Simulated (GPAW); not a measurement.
# A 7-layer slab of Nb(110): simulated STM images

Aim: Tersoff-Hamann images of a 7-layer slab of Nb(110) at several biases.

Main program and level: GPAW 26.7.0; GPAW, PAW setups; slab in vacuum, relaxation, in the first sound run; inputs show where later runs differ.

**1. The structure**

The cell holds 7 atoms: 7 Nb. Its edges and angles: a = 2.858 Å, b = 2.858 Å, c = 28.001 Å, α = 90.0°, β = 90.0°, γ = 70.5°. Vacuum lies along c.

**2. Relaxing the atoms**

Forces are removed first; all later runs use this geometry. The lowest 3 atoms are held at bulk positions and keep their forces.

File run.py:

```python
import json
import numpy as np
from ase import Atoms
from ase.constraints import FixAtoms
from ase.optimize import BFGS
from gpaw import GPAW, PW

slab = Atoms(
    ['Nb', 'Nb', 'Nb', 'Nb', 'Nb', 'Nb', 'Nb'],
    positions=[
        [0.00000, 0.00000, 7.00000],
        [2.33345, 0.00000, 9.33345],
        [0.00000, 0.00000, 11.66690],
        [2.33345, 0.00000, 14.00036],
        [0.00000, 0.00000, 16.33381],
        [2.33345, 0.00000, 18.66726],
        [0.00000, 0.00000, 21.00071]],
    cell=[[2.33345, -1.65, 0.0], [2.33345, 1.65, 0.0], [0.0, 0.0, 28.00071]],
    pbc=[True, True, False])

slab.calc = GPAW(mode=PW(400), xc='PBE', kpts={'size': (12, 12, 1), 'gamma': True},
                 occupations={'name': 'fermi-dirac', 'width': 0.1}, nbands='160%',
                 convergence={'density': 1e-05}, maxiter=200,
                 poissonsolver={'dipolelayer': 'xy'},
                 symmetry={'tolerance': 1e-3, 'extra_ids': [1, 1, 1, 0, 0, 0, 0]}, txt='slab.txt')
result = {}
slab.set_constraint(FixAtoms([0, 1, 2]))
path = []
opt = BFGS(slab, maxstep=0.2)
opt.attach(lambda: path.append((slab.get_potential_energy(), slab.positions.tolist(), slab.get_forces().tolist())))
result['relaxed'] = bool(opt.run(fmax=0.03, steps=40))
result['path'] = path
energy = slab.get_potential_energy()
fermi = slab.calc.get_fermi_level()
v = slab.calc.get_electrostatic_potential().mean((0, 1)) - fermi
n = slab.calc.get_pseudo_density().mean((0, 1))
L = slab.cell[2, 2]
z = np.arange(len(v)) * L / len(v)
low, high = slab.positions[:, 2].min(), slab.positions[:, 2].max()
below, above = np.interp([low - 4.8, high + 4.8], z, v)
slopes = [np.interp(x, z, np.gradient(v, z)) for x in (low - 4.8, high + 4.8)]
eps = np.array([[slab.calc.get_eigenvalues(k, s) for k in range(len(slab.calc.get_ibz_k_points()))]
                for s in range(slab.calc.get_number_of_spins())]) - fermi
top, bottom = eps[eps < 0].max(), eps[eps > 0].min()
dipole = slab.get_dipole_moment()[2]
print(f'energy {energy:.4f} eV, Fermi level {fermi:.4f} eV, dipole {dipole:.5f} e A')
print(f'potential 4.8 A off the faces, from the Fermi level: lower {below:.4f} eV, upper {above:.4f} eV')
print(f'slope of the potential there: lower {slopes[0]:.5f}, upper {slopes[1]:.5f} eV/A')
print(f'nearest levels on the mesh: {top:.4f} and {bottom:.4f} eV')
print('magnetic moment', round(slab.get_magnetic_moment(), 3))
result.update(energy=energy, fermi=fermi, dipole=dipole, below=below, above=above, slopes=slopes, edges=[top, bottom],
              z=z.tolist(), v=v.tolist(), n=n.tolist(), positions=slab.positions.tolist(),
              forces=slab.get_forces(apply_constraint=False).tolist(), moments=slab.get_magnetic_moments().tolist())
json.dump(result, open('result.json', 'w'))
```

Command:

```console
> OMP_NUM_THREADS=1 OPENBLAS_NUM_THREADS=1 python run.py
```

Log:

```text
Step          Energy          fmax
BFGS:    0      -70.530992        0.385488
BFGS:    1      -70.534646        0.335000
BFGS:    2      -70.546670        0.096424
BFGS:    3      -70.546957        0.078585
BFGS:    4      -70.547163        0.061393
BFGS:    5      -70.547671        0.044828
BFGS:    6      -70.547787        0.030336
BFGS:    7      -70.547820        0.026409
energy -70.3911 eV, Fermi level 4.9156 eV, dipole 0.00142 e A
potential 4.8 A off the faces, from the Fermi level: lower 4.5424 eV, upper 4.4988 eV
slope of the potential there: lower -0.00253, upper 0.00250 eV/A
nearest levels on the mesh: -0.0033 and 0.0019 eV
magnetic moment 0.0
```

The job ended after 54 min (1 thread of Arm Neoverse V1, shared host; peak memory 0.42 GiB).

Step by step:

| step | energy less that of the first step (eV) | largest force (eV/Å) |
| --- | --- | --- |
| 1 | 0.0000 | 0.3855 |
| 2 | -0.0037 | 0.3350 |
| 3 | -0.0157 | 0.0964 |
| 4 | -0.0160 | 0.0786 |
| 5 | -0.0162 | 0.0614 |
| 6 | -0.0167 | 0.0448 |
| 7 | -0.0169 | 0.0303 |
| 8 | -0.0169 | 0.0264 |

The atoms that moved most (Å):

| atom | dx | dy | dz | length |
| --- | --- | --- | --- | --- |
| Nb7 | 0.000 | 0.000 | -0.051 | 0.051 |
| Nb6 | 0.000 | 0.000 | 0.038 | 0.038 |
| Nb5 | 0.000 | 0.000 | 0.015 | 0.015 |

Final coordinates:

```cif
data_structure
_symmetry_space_group_name_H-M 'P 1'
_symmetry_Int_Tables_number 1
_cell_length_a 2.8579
_cell_length_b 2.8579
_cell_length_c 28.0007
_cell_angle_alpha 90.000
_cell_angle_beta 90.000
_cell_angle_gamma 70.529
_cell_volume 215.62
loop_
_atom_site_label
_atom_site_type_symbol
_atom_site_fract_x
_atom_site_fract_y
_atom_site_fract_z
_atom_site_occupancy
Nb1 Nb 0.00000 0.00000 0.24999 1
Nb2 Nb 0.50000 0.50000 0.33333 1
Nb3 Nb 0.00000 0.00000 0.41666 1
Nb4 Nb 0.50000 0.50000 0.50017 1
Nb5 Nb 0.00000 0.00000 0.58386 1
Nb6 Nb 0.50000 0.50000 0.66801 1
Nb7 Nb 0.00000 0.00000 0.74820 1
```

Numbers from this step:

```yaml
dipole_along_the_normal: 0.001420 e·Å
levels_nearest_the_fermi_level_on_the_mesh: -0.003292, 0.001944 eV from the Fermi level
upper_work_function: 4.499 eV
lower_work_function: 4.542 eV
```

The electrostatic potential energy of an electron (without an applied field's), less the Fermi level, planar mean oscillates, so the rows of the table below give means over windows of 2.28 Å about each position, cut where the curve ends. Its maxima inside the range that stand out by 2 % of the span (Å: eV): 8.2: -1.10, 10.5: -1.16, 12.9: -1.13, 15.1: -1.10, 17.5: -0.979, 19.8: -1.83. Its minima: 6.9: -25.0, 9.3: -25.0, 11.7: -24.8, 14.0: -25.0, 16.4: -24.9, 18.7: -24.9, 20.9: -25.2.

The electrostatic potential energy of an electron (without an applied field's), less the Fermi level, planar mean by z; means over each step:

| z (Å) | electrostatic potential energy of an electron (without an applied field's), less the Fermi level, planar mean (eV) |
| --- | --- |
| 1.14 | 4.54 |
| 3.42 | 4.49 |
| 5.70 | -2.46 |
| 7.98 | -11.2 |
| 10.26 | -11.2 |
| 12.54 | -11.2 |
| 14.82 | -11.2 |
| 17.10 | -11.1 |
| 19.38 | -12.0 |
| 21.66 | -9.24 |
| 23.94 | 4.31 |
| 26.22 | 4.50 |

The pseudo valence density, planar mean oscillates, so the rows of the table below give means over windows of 2.28 Å about each position, cut where the curve ends. Its maxima inside the range that stand out by 2 % of the span (Å: e/Å³): 7.1: 1.55, 9.3: 1.56, 11.6: 1.55, 14.1: 1.50, 16.4: 1.56, 18.7: 1.55, 20.9: 1.57. Its minima: 8.1: 0.266, 10.6: 0.262, 12.9: 0.256, 15.1: 0.256, 17.6: 0.258, 19.9: 0.294.

The pseudo valence density, planar mean by z; means over each step:

| z (Å) | pseudo valence density, planar mean (e/Å³) |
| --- | --- |
| 1.14 | 7.4e-6 |
| 3.42 | 0.00144 |
| 5.70 | 0.265 |
| 7.98 | 0.711 |
| 10.26 | 0.712 |
| 12.54 | 0.712 |
| 14.82 | 0.713 |
| 17.10 | 0.713 |
| 19.38 | 0.753 |
| 21.66 | 0.598 |
| 23.94 | 0.00525 |
| 26.22 | 3.0e-5 |

The relaxation lowered the energy of the cell by 0.0169 eV (energies extrapolated to zero smearing; the optimiser's log prints free energies). The largest force left on a free atom is 0.026 eV/Å.

**3. Plane waves, PBE**

With the geometry fixed, the planar mean of the potential gives the vacuum level on each side.

This step: GPAW, PAW setups; slab in vacuum (GPAW 26.7.0).

Edit run.py of step 2 so:

```diff
@@ -3,4 +3,3 @@
 from ase import Atoms
-from ase.constraints import FixAtoms
-from ase.optimize import BFGS
+from ase.dft.stm import STM
 from gpaw import GPAW, PW
@@ -13,6 +12,6 @@
         [0.00000, 0.00000, 11.66690],
-        [2.33345, 0.00000, 14.00036],
-        [0.00000, 0.00000, 16.33381],
-        [2.33345, 0.00000, 18.66726],
-        [0.00000, 0.00000, 21.00071]],
+        [2.33345, 0.00000, 14.00523],
+        [0.00000, -0.00000, 16.34848],
+        [2.33345, 0.00000, 18.70484],
+        [0.00000, 0.00000, 20.95009]],
     cell=[[2.33345, -1.65, 0.0], [2.33345, 1.65, 0.0], [0.0, 0.0, 28.00071]],
@@ -24,10 +23,4 @@
                  poissonsolver={'dipolelayer': 'xy'},
-                 symmetry={'tolerance': 1e-3, 'extra_ids': [1, 1, 1, 0, 0, 0, 0]}, txt='slab.txt')
+                 symmetry={'tolerance': 1e-3}, txt='slab.txt')
 result = {}
-slab.set_constraint(FixAtoms([0, 1, 2]))
-path = []
-opt = BFGS(slab, maxstep=0.2)
-opt.attach(lambda: path.append((slab.get_potential_energy(), slab.positions.tolist(), slab.get_forces().tolist())))
-result['relaxed'] = bool(opt.run(fmax=0.03, steps=40))
-result['path'] = path
 energy = slab.get_potential_energy()
@@ -53,2 +46,16 @@
               forces=slab.get_forces(apply_constraint=False).tolist(), moments=slab.get_magnetic_moments().tolist())
+
+# Images need the states of the whole zone, up to time reversal
+slab.calc = slab.calc.fixed_density(symmetry={'point_group': False}, txt='states.txt', nbands='250%',
+                                    convergence={'bands': 'CBM+1.3'})
+stm = STM(slab)
+result['stm'] = []
+for bias in [-1.0, 1.0]:
+    height = high + 3.0
+    current = stm.get_averaged_current(bias, height)
+    x, y, h = stm.scan(bias, current)
+    i, f = divmod(height / L * stm.ldos.shape[2], 1)
+    I = abs((1 - f) * stm.ldos[:, :, int(i)] + f * stm.ldos[:, :, int(i) + 1])
+    print(f'bias {bias} V: mean current at 3.0 A {current:.4e}, corrugation {np.ptp(h):.4f} A')
+    result['stm'].append(dict(bias=bias, current=current, h=(h - high).tolist(), I=I.tolist()))
 json.dump(result, open('result.json', 'w'))
```

Log:

```text
energy -70.3911 eV, Fermi level 4.9157 eV, dipole 0.00186 e A
potential 4.8 A off the faces, from the Fermi level: lower 4.5424 eV, upper 4.4989 eV
slope of the potential there: lower -0.00261, upper 0.00255 eV/A
nearest levels on the mesh: -0.0032 and 0.0019 eV
magnetic moment 0.0
bias -1.0 V: mean current at 3.0 A 7.8917e-04, corrugation 0.0507 A
bias 1.0 V: mean current at 3.0 A 6.8224e-04, corrugation 0.0493 A
```

It took 21 min on 1 thread; peak memory 1.1 GiB.

This step gave:

```yaml
dipole_along_the_normal: 0.001863 e·Å
levels_nearest_the_fermi_level_on_the_mesh: -0.003237, 0.001943 eV from the Fermi level
corrugation_minus_1: 0.05070 Å
corrugation_1: 0.04930 Å
```

The electrostatic potential energy of an electron (without an applied field's), less the Fermi level, planar mean oscillates, so the rows of the table below give means over windows of 2.28 Å about each position, cut where the curve ends. Its maxima inside the range that stand out by 2 % of the span (Å: eV): 8.2: -1.10, 10.5: -1.16, 12.9: -1.13, 15.1: -1.10, 17.5: -0.980, 19.8: -1.83. Its minima: 6.9: -25.0, 9.3: -25.0, 11.7: -24.8, 14.0: -25.0, 16.4: -24.9, 18.7: -24.9, 20.9: -25.2.

Electrostatic potential energy of an electron (without an applied field's), less the Fermi level, planar mean against z; means over each step:

z (Å), electrostatic potential energy of an electron (without an applied field's), less the Fermi level, planar mean (eV) and a bar from the least value:
```
     1.14        4.5 ##############################
     3.42        4.5 ##############################
     5.70       -2.5 #################
     7.98      -11.2 #
    10.26      -11.2 #
    12.54      -11.2 ##
    14.82      -11.2 ##
    17.10      -11.1 ##
    19.38      -12.0 
    21.66       -9.2 #####
    23.94        4.3 ##############################
    26.22        4.5 ##############################
```

The pseudo valence density, planar mean oscillates, so the rows of the table below give means over windows of 2.28 Å about each position, cut where the curve ends. Its maxima inside the range that stand out by 2 % of the span (Å: e/Å³): 7.1: 1.55, 9.3: 1.56, 11.6: 1.55, 14.1: 1.50, 16.4: 1.56, 18.7: 1.55, 20.9: 1.57. Its minima: 8.1: 0.266, 10.6: 0.262, 12.9: 0.256, 15.1: 0.256, 17.6: 0.258, 19.9: 0.294.

Table of pseudo valence density, planar mean by z; means over each step:

(Unchanged from step 2.)

Tip height over the top atom over a1 and a2. Sample bias -1 V, constant current at the mean current 3.0 Å over the top atom.

Ten even steps from '_' (2.975 Å) to '@' (3.025 Å):
```
____..::--==++++====::..____
__..::--==++++++++==--::..__
..::--==++********++==--::..
::--==++**##%%%%##**++==--::
====++**##%%%%@@%%%%**++====
==++++**%%%%@@@@@@%%##**++==
++++++**%%@@@@@@@@@@%%**++++
====++**##%%@@@@@@%%%%**++++
======++**%%%%@@%%%%##**++==
::::--==++**##%%%%##**++==--
....::--==++********++==--::
____..::--==++++++++==--::..
______..::====++++==--::..__
______..::====++====::..____
```
Columns: a1 from 0 to 0.929; rows upwards: a2 from 0 to 0.929.

Local density of states summed over the bias window over a1 and a2. Sample bias -1 V, constant height 3.0 Å over the top atom.

Values in units of 1e-4 arbitrary, 14 rows by 14 columns:
```
7.5 7.5 7.6 7.7 7.8 7.8 7.9 7.9 7.9 7.8 7.7 7.6 7.6 7.5
7.6 7.6 7.7 7.7 7.8 7.9 8.0 8.0 7.9 7.9 7.8 7.7 7.6 7.6
7.6 7.7 7.7 7.8 7.9 8.0 8.0 8.1 8.0 7.9 7.9 7.8 7.7 7.6
7.7 7.8 7.8 7.9 8.0 8.1 8.1 8.2 8.1 8.1 8.0 7.9 7.8 7.7
7.8 7.8 7.9 8.0 8.1 8.2 8.2 8.2 8.2 8.2 8.1 7.9 7.9 7.8
7.9 7.9 8.0 8.0 8.1 8.2 8.3 8.3 8.3 8.2 8.1 8.0 7.9 7.9
7.9 7.9 8.0 8.1 8.2 8.2 8.3 8.3 8.3 8.2 8.2 8.1 8.0 7.9
7.9 7.9 7.9 8.0 8.1 8.2 8.3 8.3 8.3 8.2 8.1 8.0 8.0 7.9
7.8 7.8 7.9 7.9 8.1 8.2 8.2 8.2 8.2 8.2 8.1 8.0 7.9 7.8
7.7 7.7 7.8 7.9 8.0 8.1 8.1 8.2 8.1 8.1 8.0 7.9 7.8 7.8
7.6 7.6 7.7 7.8 7.9 7.9 8.0 8.1 8.0 8.0 7.9 7.8 7.7 7.7
7.6 7.6 7.6 7.7 7.8 7.9 7.9 8.0 8.0 7.9 7.8 7.7 7.7 7.6
7.5 7.5 7.6 7.6 7.7 7.8 7.9 7.9 7.9 7.8 7.8 7.7 7.6 7.5
7.5 7.5 7.6 7.6 7.7 7.8 7.9 7.9 7.9 7.8 7.7 7.6 7.6 7.5
```
Columns: a1 from 0 to 0.929; rows upwards: a2 from 0 to 0.929.

Tip height over the top atom over a1 and a2. Sample bias 1 V, constant current at the mean current 3.0 Å over the top atom.

Ten even steps from '0' (2.968 Å) to '9' (3.017 Å):
```
00124789997531
11123579998753
32223468999875
64333457899987
87544456789999
98765555678999
99987655567899
99998765555678
89999876544457
67899987543334
35789998643222
13578999753211
01357999874210
00136899986310
```
Columns: a1 from 0 to 0.929; rows upwards: a2 from 0 to 0.929.

Local density of states summed over the bias window over a1 and a2. Sample bias 1 V, constant height 3.0 Å over the top atom.

Values in units of 1e-4 arbitrary, 14 rows by 14 columns:
```
6.5 6.5 6.5 6.6 6.7 6.9 7.0 7.0 7.0 7.0 6.9 6.8 6.6 6.5
6.5 6.5 6.5 6.6 6.7 6.8 6.9 7.0 7.0 7.0 7.0 6.9 6.8 6.6
6.7 6.6 6.6 6.6 6.6 6.7 6.8 6.9 7.0 7.1 7.0 7.0 6.9 6.8
6.8 6.7 6.7 6.6 6.6 6.7 6.8 6.9 7.0 7.0 7.1 7.0 7.0 6.9
6.9 6.9 6.8 6.7 6.7 6.7 6.8 6.8 6.9 7.0 7.0 7.1 7.0 7.0
7.0 7.0 6.9 6.8 6.8 6.8 6.7 6.8 6.8 6.9 7.0 7.0 7.0 7.0
7.0 7.0 7.0 6.9 6.9 6.8 6.8 6.8 6.8 6.8 6.9 6.9 7.0 7.0
7.0 7.0 7.0 7.0 7.0 6.9 6.8 6.8 6.7 6.8 6.8 6.8 6.9 7.0
6.9 7.0 7.0 7.1 7.0 7.0 6.9 6.8 6.8 6.7 6.7 6.7 6.8 6.9
6.8 6.9 7.0 7.0 7.1 7.0 7.0 6.9 6.8 6.7 6.6 6.6 6.7 6.7
6.7 6.8 6.9 7.0 7.0 7.1 7.0 6.9 6.8 6.7 6.6 6.6 6.6 6.6
6.5 6.6 6.8 6.9 7.0 7.0 7.0 7.0 6.9 6.8 6.7 6.6 6.5 6.5
6.5 6.5 6.6 6.8 6.9 7.0 7.0 7.0 7.0 6.9 6.7 6.6 6.5 6.5
6.4 6.5 6.5 6.7 6.8 6.9 7.0 7.0 7.0 6.9 6.8 6.7 6.5 6.5
```
Columns: a1 from 0 to 0.929; rows upwards: a2 from 0 to 0.929.

Force by atom:

| atom | x (eV/Å) | y (eV/Å) | z (eV/Å) | size |
| --- | --- | --- | --- | --- |
| Nb1 | 0.000 | 0.000 | 0.350 | 0.350 |
| Nb2 | 0.000 | 0.000 | -0.387 | 0.387 |
| Nb3 | 0.000 | 0.000 | 0.035 | 0.035 |
| Nb4 | 0.000 | 0.000 | 0.027 | 0.027 |
| Nb5 | 0.000 | 0.000 | -0.016 | 0.016 |
| Nb6 | 0.000 | 0.000 | -0.003 | 0.003 |
| Nb7 | 0.000 | 0.000 | -0.007 | 0.007 |

The potential is flat to 0.003 eV/Å where it is read, so the vacuum is wide enough.

**4. A changed run**

One more run, with changed settings.

File run.py:

```python
import json
import numpy as np
from ase import Atoms
from gpaw import GPAW, PW

slab = Atoms(
    ['Nb', 'Nb', 'Nb', 'Nb', 'Nb', 'Nb', 'Nb'],
    positions=[
        [0.00000, 0.00000, 7.00000],
        [2.33345, 0.00000, 9.33345],
        [0.00000, 0.00000, 11.66690],
        [2.33345, 0.00000, 14.00523],
        [0.00000, -0.00000, 16.34848],
        [2.33345, 0.00000, 18.70484],
        [0.00000, 0.00000, 20.95009]],
    cell=[[2.33345, -1.65, 0.0], [2.33345, 1.65, 0.0], [0.0, 0.0, 28.00071]],
    pbc=[True, True, False])

slab.calc = GPAW(mode=PW(400), xc='PBE', kpts={'size': (12, 12, 1), 'gamma': True},
                 occupations={'name': 'fermi-dirac', 'width': 0.1}, nbands='160%',
                 convergence={'density': 1e-05}, maxiter=50,
                 poissonsolver={'dipolelayer': 'xy'},
                 symmetry={'tolerance': 1e-3}, txt='slab.txt')
result = {}
energy = slab.get_potential_energy()
fermi = slab.calc.get_fermi_level()
v = slab.calc.get_electrostatic_potential().mean((0, 1)) - fermi
n = slab.calc.get_pseudo_density().mean((0, 1))
L = slab.cell[2, 2]
z = np.arange(len(v)) * L / len(v)
low, high = slab.positions[:, 2].min(), slab.positions[:, 2].max()
below, above = np.interp([low - 1.0, high + 1.0], z, v)
slopes = [np.interp(x, z, np.gradient(v, z)) for x in (low - 1.0, high + 1.0)]
eps = np.array([[slab.calc.get_eigenvalues(k, s) for k in range(len(slab.calc.get_ibz_k_points()))]
                for s in range(slab.calc.get_number_of_spins())]) - fermi
top, bottom = eps[eps < 0].max(), eps[eps > 0].min()
dipole = slab.get_dipole_moment()[2]
print(f'energy {energy:.4f} eV, Fermi level {fermi:.4f} eV, dipole {dipole:.5f} e A')
print(f'potential 1.0 A off the faces, from the Fermi level: lower {below:.4f} eV, upper {above:.4f} eV')
print(f'slope of the potential there: lower {slopes[0]:.5f}, upper {slopes[1]:.5f} eV/A')
print(f'nearest levels on the mesh: {top:.4f} and {bottom:.4f} eV')
print('magnetic moment', round(slab.get_magnetic_moment(), 3))
result.update(energy=energy, fermi=fermi, dipole=dipole, below=below, above=above, slopes=slopes, edges=[top, bottom],
              z=z.tolist(), v=v.tolist(), n=n.tolist(), positions=slab.positions.tolist(),
              forces=slab.get_forces(apply_constraint=False).tolist(), moments=slab.get_magnetic_moments().tolist())
json.dump(result, open('result.json', 'w'))
```

Log:

```text
energy -70.3911 eV, Fermi level 4.9157 eV, dipole 0.00186 e A
potential 1.0 A off the faces, from the Fermi level: lower -1.5274 eV, upper -1.5605 eV
slope of the potential there: lower -13.13891, upper 13.15355 eV/A
nearest levels on the mesh: -0.0032 and 0.0019 eV
magnetic moment 0.0
```

Wall time 14 min (1 thread); peak memory 0.41 GiB.

The run finished. A setting was moved off its sound value on purpose, so it serves as a test and not as the result.

The fault put into the input: the potential probed 1 A off the face (probe = 1.0).

**5. What came out**

```
work function, upper and lower face : 4.499 and 4.542 eV
dipole along the normal             : 0.00186 e Å
corrugation at -1 V                 : 0.0507 Å
corrugation at 1 V                  : 0.0493 Å
```

The tip height varies by 0.049 to 0.051 Å over the cell, much the same at every bias tried. Negative sample bias images filled states, positive bias empty ones. The measured value for this face is 4.63 eV (as compiled in "Anisotropic work function of elemental crystals", 2019, arxiv:1902.07811); the relaxed upper face lies 0.13 eV under it with PBE. Measured work functions scatter by a tenth of an eV or more between methods. The images are of Tersoff-Hamann type: an s-wave tip, no tip-sample forces, heights closer than in a microscope. The small printed dipole stands for a step of -44 meV from the lower to the upper face, and the probes find -44 meV; values this small are near the numerical noise of both. The in-plane lattice was kept as typed, which isn't the functional's own and leaves some strain; spin-orbit coupling and temperature are left out.

[Logs are printed without paths, hosts, clocks, repeated set-up lines and the standing remarks that a program may print on its own settings, such as how far it seeks lower states.]

[Hosts, paths, dates, database ids (printed as entryN), source tags and the programs' standing remarks are cut or masked in the printed files.]
